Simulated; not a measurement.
# Te_C in SiC (F-43m), charge 0, part 2 of 2

One charge state (0) of a substitutional impurity in SiC (F-43m), run in a cell of 54 host atoms with 1 C taken out and 1 Te put in.

Plane-wave PAW DFT, r2SCAN; relaxation and single points of a defect supercell.

So far: The structure; Relaxing the atoms, r2SCAN.

**3. Single point**

Level of this step: plane-wave PAW DFT, r2SCAN; single point of a neutral defect supercell on the structure relaxed with r2SCAN; PAW set soft_1.

This run also reports how far each state near the gap is spread, and the spin density at the nuclei.

The input, q0_M2.point/input.yaml:

```yaml
crystal:
  checkpoint: "../q0_M2.relax.run"
  host: checkpoint
basis:
  ecutwfc: 500
  xc_grid: 2
hamiltonian:
  xc: r2scan
  pseudopotentials: { kind: paw, paw: { folder: soft_1 } }
kpoints:
  mp_grid: { grid: [2, 2, 2], shift: [0.5, 0.5, 0.5] }
magnetization:
  spin_polarized: true
  initial_magnetization: 2
  spin_locking: { lock_magnetization: hard }
scf:
  occupations: { method: fixed }
  max_iter: 100
output:
  forces: true
  eigenvalues: true
  charged_corrections:
    epsilon: 7.06
    static_epsilon: 10.43
    defect_position: [0.416667, 0.416667, 0.416667]
  eigenstates: { localisation: true }
  populations: true
  efg: {}
  band_densities: [{ bands: [v1, v1] }, { bands: [c1, c1] }]
  write_density: true
  write_potential: true
  volumetric_format: npy
checkpoint:
  read: "../q0_M2.relax.run"
  write: "../q0_M2.point.run"
  compress: false
  write_wavefunctions: false
  write_every: 100000
```

Command:

```console
dft run input.yaml --threads 4 --pin off --max-ram 7536MiB --backend cpu --events-out ev --progress --plain --runs-dir out
```

Numbers of over 12 decimals in the logs are rounded to 6 here.

The program printed:

```text
[...]
crystal.checkpoint: the structure is that of <dir>, a `relax` run, at its step 11: its result, under r2scan at a charge of 0 e; 54 atoms read, 0 with a starting moment; crystal.structure_sha256 for this input is
Te: output.efg is read without spin–orbit coupling, which moves field gradients at and beside such atoms by some per cent and up to a factor of two; PAW files take it under magnetization.noncollinear and magnetization.spin_orbit
[...]
Crystal: 54 atoms, lattice volume = 558.142 Å³
Basis set: ecut = 500 eV, 14163 PW (Γ), exchange–correlation on 144×144×144 points (8 copies of the dense FFT grid, shifted against one another)
Bands: 169, of which v1, the nominal top of the filled ones, is band 114 counted from 1 (113 counted from 0)
Symmetry: 1 space group operations
[...]
k-points: 4 of 8 (time reversal used)
[...]
Stability of the state it starts from, as read at its close in the collinear treatment: not read, because the mixer in use, unlike msr1, does not test its closes by its own steps (another_mixer); its run was given moments
Starting moments: Σ|m| = 2 μB on 54 of 54 sites; this step starts from the density that it was given
[...]
SCF iter   1: F=—  HF=-30800.108029 eV  |F-HF|=—  |Δ(HF+E_count)|=         —  Δρ=7.08e-7 (↑7.08e-7 ↓7.07e-7)  dr2=1.12e-8  dr2_τ=3.38e-11  dr2_m=6.51e-12  M=2.000 μB ∫|m|=2.086 μB  β_m=1.20  ethr=1.56e-11  ⟨swp⟩=3.5  Hψ=3185  notcnv=0
[...]
SCF iter   2: F=-30800.108029 eV  HF=-30800.108029 eV  |F-HF|=9.60e-10  |Δ(HF+E_count)|=  8.44e-10  Δρ=5.36e-7 (↑5.24e-7 ↓5.36e-7)  dr2=5.77e-9  dr2_τ=1.99e-11  dr2_m=4.15e-12  M=2.000 μB ∫|m|=2.086 μB  ethr=4.92e-12  ⟨swp⟩=7.0  Hψ=6172  notcnv=0
SCF 1 converged in 2 iterations: F = -30800.108029 eV  dr2 = 5.77e-9
[...]
this state was not tested for a lower state beside it, because the mixer in use, unlike msr1, does not test its closes by its own steps (another_mixer; see scf.mixing.algorithm and scf.lower_state_search)
SCF converged after 2 iterations
Magnetization: 2.0000 μB (115.0000 up, 113.0000 down)
Absolute magnetization: 2.0883 μB (∫|ρ↑−ρ↓|, with the PAW one-centre terms)
[...]
Per-site moments (μB) at R_I (Å): [(0.00399439, 0.775972), (0.00912137, 0.775972), (0.010677, 0.763302), [... 51 left out ...]
Free energy (F): -30800.108029 eV
[...]
Internal energy: -30800.108029 eV  (E = F + TS)
E sigma→0 (E₀):  -30800.108029 eV
Fermi energy:    12.189094 (↑ 12.432375, ↓ 10.124687) eV
[...]
--- Forces (eV/Å), atoms counted from 1 ---
  atom   1  Si    -0.00011023     0.00119478     0.00110556
  atom   2  C     -0.00027586     0.00195835    -0.00259132
  [... 9 atoms left out ...]
  atom  12  C      0.00167762    -0.00298599     0.00045392
  [... 9 atoms left out ...]
  atom  22  C     -0.00102861     0.00226985    -0.00051307
  [... 3 atoms left out ...]
  atom  26  C      0.00128281     0.00121029     0.00230296
  atom  27  Si    -0.00065624    -0.00206889     0.00037155
  atom  28  Te     0.00901883     0.00135064     0.00738317
  atom  29  Si     0.00376613     0.00129801     0.00373364
  [... 3 atoms left out ...]
  atom  33  Si    -0.00242003     0.00418071    -0.00111361
  [... 6 atoms left out ...]
  atom  40  C     -0.00105688     0.00192369     0.00060369
  [... 3 atoms left out ...]
  atom  44  C      0.00096575     0.00171828     0.00085011
  atom  45  Si     0.00493983    -0.00055621     0.00283390
  [... 9 atoms left out ...]
  max |Σ_I F_I| component: 4.54e-3 eV/Å
--- PAW observables at the nuclei: V_zz in 10²¹ V/m², potentials from the cell's mean, atoms counted from 1 ---
  [... 22 lines on atoms farther from the defect left out ...]
  atom  12  C  V_zz =    -0.896996   η = 0.8886   by run symmetry: allowed
            electrostatic potential = -419.226331 V   contact ρ = 865.575194 e/Å³   contact ρ_s (e/Å³): all electrons +0.099475, valence +0.092414
  [... 18 lines on atoms farther from the defect left out ...]
  atom  22  C  V_zz =    -0.868062   η = 0.9546   by run symmetry: allowed
[...]
atom  26  C  V_zz =    -0.825250   η = 0.9307   by run symmetry: allowed
[...]
atom  27  Si V_zz =    +3.627821   η = 0.1270   by run symmetry: allowed
[...]
atom  28  Te V_zz =    -8.669002   η = 0.5279   by run symmetry: allowed
[...]
atom  29  Si V_zz =    +4.968240   η = 0.0882   by run symmetry: allowed
[...]
atom  33  Si V_zz =    +4.140777   η = 0.1141   by run symmetry: allowed
[...]
atom  40  C  V_zz =    -0.859252   η = 0.8691   by run symmetry: allowed
[...]
atom  44  C  V_zz =    -0.897749   η = 0.8906   by run symmetry: allowed
[...]
atom  45  Si V_zz =    +4.967499   η = 0.0889   by run symmetry: allowed
[...]
--- Band table (eV; the first three rows and the last of 8) ---
[...]
[... further k-points left out ...]
--- Löwdin populations: 54 sites ---
  site symbol       q [e]    m [muB]
     0     Si      2.9524     0.0204
     1      C      4.9776     0.0170
  [... 9 atoms left out ...]
    11      C      4.9828     0.0050
  [... 9 atoms left out ...]
    21      C      4.9927     0.0454
  [... 3 atoms left out ...]
    25      C      4.9944     0.0443
    26     Si      3.1842     0.2115
    27     Te     15.4340     0.0753
    28     Si      3.1449     0.0360
  [... 3 atoms left out ...]
    32     Si      3.1747     0.1695
  [... 6 atoms left out ...]
    39      C      4.9862     0.0173
  [... 3 atoms left out ...]
    43      C      4.9828     0.0050
    44     Si      3.1450     0.0361
  [... 9 atoms left out ...]
  spilling = 0.011116 (of n_electrons = 228.000000)
--- Band densities, each state counted as filled ---
  window                                       electrons  max residual (eV)  cut levels
  bands: [v1, v1]                    1.000000 + 1.000000             1.4e-5           0
  bands: [c1, c1]                    1.000000 + 1.000000             1.3e-5           0
```

Run time: 49 s. Hardware: 4 threads of Arm Neoverse V2, shared host; peak memory 2.8 GiB.

States next to the filling edge at the first k-point, on the run's own zero (eigenstates.tsv). The participation number counts the atoms that a state is spread over, of 54; bands count from 0.

```csv
spin,band,energy (eV),occupation,participation,largest share on,share
down,107,9.159,1.00,35.7,C42,0.05
down,108,9.447,1.00,33.0,Te28,0.05
down,109,9.484,1.00,33.0,C48,0.05
down,110,9.581,1.00,14.7,Te28,0.17
down,111,10.026,1.00,21.5,Te28,0.12
down,112,10.125,1.00,16.1,Te28,0.15
down,113,12.312,0.00,38.5,Si27,0.08
down,114,12.582,0.00,41.5,Si33,0.06
down,115,12.635,0.00,42.4,Si7,0.05
down,116,13.311,0.00,45.8,Si27,0.04
down,117,13.416,0.00,44.1,Si33,0.05
up,109,9.454,1.00,33.2,C48,0.05
up,110,9.519,1.00,15.7,Te28,0.16
up,111,9.996,1.00,21.3,Te28,0.12
up,112,10.081,1.00,16.6,Te28,0.15
up,113,11.451,1.00,25.6,Si27,0.12
up,114,11.989,1.00,28.0,Si33,0.11
up,115,12.494,0.00,40.8,Si7,0.05
up,116,12.838,0.00,40.6,Si29,0.06
up,117,13.234,0.00,46.3,Si13,0.04
up,118,13.330,0.00,44.1,Si29,0.04
up,119,13.401,0.00,45.9,Si29,0.04
```

Under r2SCAN at the first k-point of a 2×2×2 shifted mesh, the highest filled state is spin up, spread over 28 of 54 atoms, and the lowest empty one, 0.32 eV above it, is spin down, spread over 39 of 54 atoms.

Valence electrons by atom (Löwdin), nearest atoms first, with the excess over far atoms of the same element, which can also hold differences between inequivalent host sites (the log counts sites from 0):

```csv
atom,distance from the centre (Å),electrons,excess
Te28,0.08,15.434,-
Si45,2.27,3.145,0.189
Si29,2.28,3.145,0.189
Si33,2.40,3.175,0.219
Si27,2.44,3.184,0.228
C44,3.12,4.983,0.007
C40,3.13,4.986,0.010
C26,3.13,4.994,0.018
```

The largest moments in the atoms' spheres: Si27 0.04, Si33 0.03, C10 0.03, C26 0.03, C22 0.02, Te28 0.02 μB.

Contact couplings A = (2/3) μ0 ge μB gN μN ρs / (2S h), for each element's most abundant magnetic isotope:

```csv
atom,isotope,distance from the centre (Å),contact spin density (e/Å³),A (MHz)
Te28,125Te,0.08,4.92,-518.4
Si27,29Si,2.44,0.606,-39.9
C22,13C,3.13,0.380,31.6
C10,13C,3.14,0.379,31.6
C26,13C,3.13,0.379,31.6
C34,13C,3.14,0.363,30.2
Si33,29Si,2.40,0.425,-28.0
C16,13C,3.14,0.319,26.5
C32,13C,3.13,0.319,26.5
C20,13C,5.33,0.283,23.6
```

Spin density in the ac plane at fractional y = 0.417, through the centre, with atoms of C and Te within 0.45 Å of it.

Values in units of 1e-2 e/Å³, 13 rows by 16 columns, each cell a mean:
```
 0.9  0.3 -0.1  0.3  0.5  0.3  0.2  0.0  0.1  0.7  0.6  0.1  0.0  0.0  0.0  0.4
 0.1  0.1  0.0  0.1  0.1  0.2  0.3  0.0  0.0  0.1  0.1  0.0  0.0  0.0  0.0  0.0
 0.2  0.1  0.0  0.0  0.0  0.4  1.2  0.4  0.0  0.0  0.1  0.1  0.2  0.1  0.0  0.0
 0.0  0.0  0.1  0.1  0.1  0.1  0.2  0.1  0.0  0.1  0.1  0.0  0.2  0.0  0.0  0.1
 0.5  0.1  0.1  0.2  0.3  0.3  0.1  0.1  0.1  0.4  0.3  0.1  0.1  0.1  0.2  0.6
 0.8  0.2  0.0  0.1  0.1  0.1  0.2  0.2  0.1  0.3  0.3  0.1  0.0  0.0  0.1  0.6
 0.3  0.1  0.0  0.0  0.2  0.3  0.2  0.4  0.3  0.1  0.1  0.0  0.1  0.1  0.0  0.0
 0.9  2.3  1.8  0.4  0.1  0.5  0.0  0.1  0.3  0.2  0.1  0.2  0.8  0.7  0.0  0.2
 0.6  1.1  1.1  0.7  0.3  0.2  0.5  0.4  0.1  0.1  0.3  0.1  0.3  0.5  0.1  0.4
 0.4 -0.2  0.0  0.0  0.2  0.4  0.1  0.2  0.1  0.1  0.3  0.1  0.0  0.0  0.1  0.5
 0.7  0.2  0.1  0.6 -0.1  0.8  1.2  0.1  0.0  0.1  0.2  0.1  0.0  0.1  0.0  0.1
 0.4  1.3  0.5 -0.1 -0.2  1.1  3.0  0.3  0.0  0.1  0.0  0.1  0.0  0.0  0.1  0.1
 1.3  0.6  0.6  0.5  0.2  0.6  1.4  0.3  0.5  0.8  0.4  0.0  0.2  0.1  0.2  0.9
```
Columns run along a (9.2 Å), rows up along c (9.2 Å). Atoms in or near the plane, at fractional coordinates: C at (0.08, 0.08), C at (0.07, 0.42), C at (0.08, 0.76), C at (0.42, 0.08), Te at (0.41, 0.41), C at (0.42, 0.76), C at (0.75, 0.08), C at (0.76, 0.42), C at (0.75, 0.75).

Electrostatic potential energy in the ac plane at fractional y = 0.417, through the centre, with atoms of C and Te within 0.45 Å of it. With pseudopotentials it is smooth inside the atoms' cores, unlike the true potential.

Ten even steps from '0' (-44 eV) to '9' (13 eV), each cell a mean:
```
47999974458999863468999853
57899987568999986568999975
78999999888999998888999998
77899999877899999878999999
51379999841389999732699999
50027878840048999720169999
74126866773127877861048877
68668875678668854677568754
47999987679999864468999853
57899998889999986568999975
78999998778999998888999998
77899997544689999877999999
42379997457558999832599999
50038998479956899830059999
73127998648964788862038877
67668888864544787777568755
47899876787556887567899853
56899876789988998657899975
78999987789999999877899998
87899999888999999888899999
52379999853589999843699999
60028999840048999820069999
84016877772027877861038877
68657864577457854677468744
```
Columns run along a (9.2 Å; values clipped at the 3rd and 97th percentile), rows up along c (9.2 Å). Atoms in or near the plane, at fractional coordinates: C at (0.08, 0.08), C at (0.07, 0.42), C at (0.08, 0.76), C at (0.42, 0.08), Te at (0.41, 0.41), C at (0.42, 0.76), C at (0.75, 0.08), C at (0.76, 0.42), C at (0.75, 0.75).

Valence density in the ac plane at fractional y = 0.417, through the centre, with atoms of C and Te within 0.45 Å of it. It is the smooth field of the valence electrons, not physical close to the nuclei.

Values in e/Å³, 13 rows by 16 columns, each cell a mean:
```
 0  0  0  0  0  0  0  0  0  0  0  0  0  0  0  0
 1  0  0  0  0  1  1  0  0  0  1  1  0  0  0  0
 1  1  1  0  0  1  2  1  0  0  1  1  1  0  0  0
 1  2  1  1  0  1  1  1  1  0  1  1  2  1  0  0
 0  1  1  0  0  0  0  1  0  0  0  0  1  1  0  0
 1  0  0  0  0  1  0  0  0  0  0  0  0  0  0  0
 1  1  0  0  0  2  4  1  0  0  1  1  1  0  0  0
 1  2  1  0  0  3 13  8  1  0  0  1  2  1  0  0
 1  1  1  1  0  1  2  4  1  0  0  1  1  1  1  0
 0  0  0  0  0  0  0  0  0  0  0  0  0  0  0  0
 1  1  0  0  0  1  1  0  0  0  0  1  1  0  0  0
 1  2  1  0  0  1  2  1  0  0  1  1  1  1  0  0
 1  1  1  1  0  1  1  1  1  0  0  1  1  1  1  0
```
Columns run along a (9.2 Å), rows up along c (9.2 Å). Atoms in or near the plane, at fractional coordinates: C at (0.08, 0.08), C at (0.07, 0.42), C at (0.08, 0.76), C at (0.42, 0.08), Te at (0.41, 0.41), C at (0.42, 0.76), C at (0.75, 0.08), C at (0.76, 0.42), C at (0.75, 0.75).

From the caveats of place-levels on the r2SCAN run of this state at a 2×2×2 shifted mesh, each cut to its opening words:

- charge 0 (2 μB): its alignment with the host at atomic sites is doubtful: the mean over the far sites moves by +0.0747 eV from their farther parts to their nearer, more than [...]
- charge 0 (2 μB): its moments are held at its close (magnetization.spin_locking), by a field of 0.243 eV a Bohr magneton, and its energy and levels are of the state that this [...]
- charge 0 (2 μB): flagged: stability check not made

**4. Results**

| Item | Value |
| --- | --- |
| charge | 0 |
| total moment | 2.00 μB, locked in the input |
| energy over the lowest state of this charge, uncorrected | 0.58 eV |
| energy gained in the first finished relaxation of this state as set up | 17.89 eV, from the randomly displaced start |
| largest displacement from the ideal sites | 0.55 Å |
| neighbours of Te28 | Si 2.32, Si 2.32, Si 2.37, Si 2.38, C 3.07, C 3.07, C 3.08, C 3.08, C 3.12, C 3.13, C 3.13 Å |
| move of Te28 off its site | 0.09 Å |
| highest filled state at the first k-point | spin up, spread over 28 of 54 atoms |
| lowest empty state at the first k-point | 0.32 eV above it, spin down, spread over 39 of 54 atoms |

What this shows: At charge 0 the cell relaxes by 17.89 eV from its start (a figure that depends in part on that start) in its first finished relaxation; after the last one (r2SCAN) atoms stand up to 0.55 Å from the ideal sites; at the first k-point the highest filled state is spread over 28 of 54 atoms and the lowest empty one lies 0.32 eV above it. place-levels (r2SCAN) holds charge 0 at 0 μB (lowest) and 2 μB (0.58 eV over the lowest), and puts (+1/0) at 1.72 eV and (0/−1) at 1.92 eV (with band filling) above the valence top, with a gap of 1.71 eV. Another run of this charge, with another spin or start, lies 0.58 eV lower under r2SCAN at a 2×2×2 shifted mesh, so this is not the ground state. The energy fell by 17.892 eV from the randomly displaced start; against the sites as typed, Si27 ends farthest off, by 0.55 Å, once the mean shift is taken out. Under r2SCAN the spin or a carrier reads as spread out; as far as it is, those hyperfine couplings shrink as the cell grows and aren't those of a centre alone. What this leaves open: r2SCAN makes the gap too small and tends to spread out bound carriers; spin–orbit coupling, which can matter with heavy atoms, is left out.

[Logs are printed without paths, hosts, clocks, repeated set-up lines and the standing remarks that a program may print on its own settings, such as how far it seeks lower states.]

[Hosts, paths, dates, database ids (printed as entryN), source tags and the programs' standing remarks are cut or masked in the printed files.]

[A defect's name tells the site on which it was built; relaxed atoms can leave that site.]

[For some hosts the program warned that the k-mesh of the response run may be too coarse for force constants and the static dielectric constant; such warnings are not shown here.]
